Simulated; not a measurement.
## YbSe (Fm-3m): heat capacity C_V against temperature, fitted and tested on a withheld row

The database entry behind the starting cell is an old determination (1939), so it need not match the best structure at ambient conditions.

System: YbSe (Fm-3m), 1 Yb and 1 Se in the cell. Cell as run: a = 4.134, b = 4.134, c = 4.134 Å, angles 60.0, 60.0, 60.0°, 2 atoms. From the study “Lattice dynamics of YbSe (Fm-3m)”.

Method: DFT PBEsol+U, scalar-relativistic, plane waves, PAW. Settings shared by all rows: cutoff 420 eV, 8×8×8 k-mesh, 4×4×4 q-mesh, fixed occupations, U eff Yb: 6.0 eV, Hubbard terms Yb f U_eff 6 eV. The program's warnings: metallic iterate. Without the field, the optical modes at Γ form one degenerate level at 133 cm⁻¹. With the macroscopic field of the longitudinal modes the top of the zone-centre spectrum lies at 180 cm⁻¹, against 133 cm⁻¹ without it. The phonon runs are without spin polarisation, although Yb often carries a moment. Spin-orbit coupling is left out, which can matter for the heavy elements here. These are harmonic frequencies at zero temperature: anharmonic shifts, linewidths and thermal expansion are left out.

Harmonic thermodynamic functions per atom, from the density of states. Interpolated from a 4×4×4 q mesh.

Computed values, one withheld:

```tsv
temperature (K)	heat capacity C_V (J/mol-atom/K)
0	0.00
50	11.98
100	20.01
200	23.53
300	24.30
400	?
500	24.71
600	24.78
700	24.82
800	24.85
900	24.87
1000	24.88
```

Q: Choose a law, fit it, and give the withheld heat capacity C_V (temperature = 400 K).

**Law.** At high temperature the harmonic heat capacity approaches 3R as C_V = 3R (1 − Θ²/20T² + b/T⁴), a parabola in 1/T², with Θ the second-moment Debye temperature. Only rows above 0.85 × 3R are used. In symbols, C_V = c0 + c1 w + c2 w², w = 10⁴/T², with heat capacity C_V in J/mol-atom/K.

**Fit.** Least squares on 8 rows gives c0 = 24.9407, c1 = -5.849 and c2 = 0.82233.

```tsv
temperature (K)	w	computed	fit	computed − fit
200	0.25	23.53	23.530	0.000
300	0.11111	24.30	24.301	-0.001
500	0.04	24.71	24.708	0.002
600	0.027778	24.78	24.779	0.001
700	0.020408	24.82	24.822	-0.002
800	0.015625	24.85	24.850	0.000
900	0.012346	24.87	24.869	0.001
1000	0.01	24.88	24.882	-0.002
```

The intercept, 24.94, stands against 3R = 24.94 J/(mol K). From the linear term, Θ = √(−20 × 10⁴ c1 / c0) = 217 K.

**Prediction.** At temperature = 400 K, w = 0.0625, so the law predicts 24.578 J/mol-atom/K. The computed value is 24.58 J/mol-atom/K, within one unit of its last digit of the prediction. The row lies between fitted rows, so this is an interpolation. The miss is of the size of the rounding of the printed values.

Cost of the run (DFPT phonons, PBEsol+U, YbSe, 2 atoms, k-mesh 8×8×8, cutoff 420 eV, q-mesh 4×4×4): 62 s of wall time on 8 threads of Intel Xeon 6975P-C (Granite Rapids), shared host.

[Logs are printed without paths, hosts, clocks, repeated set-up lines and the standing remarks that a program may print on its own settings, such as how far it seeks lower states.]

[Hosts, paths, dates, database ids (printed as entryN), source tags and the programs' standing remarks are cut or masked in the printed files.]
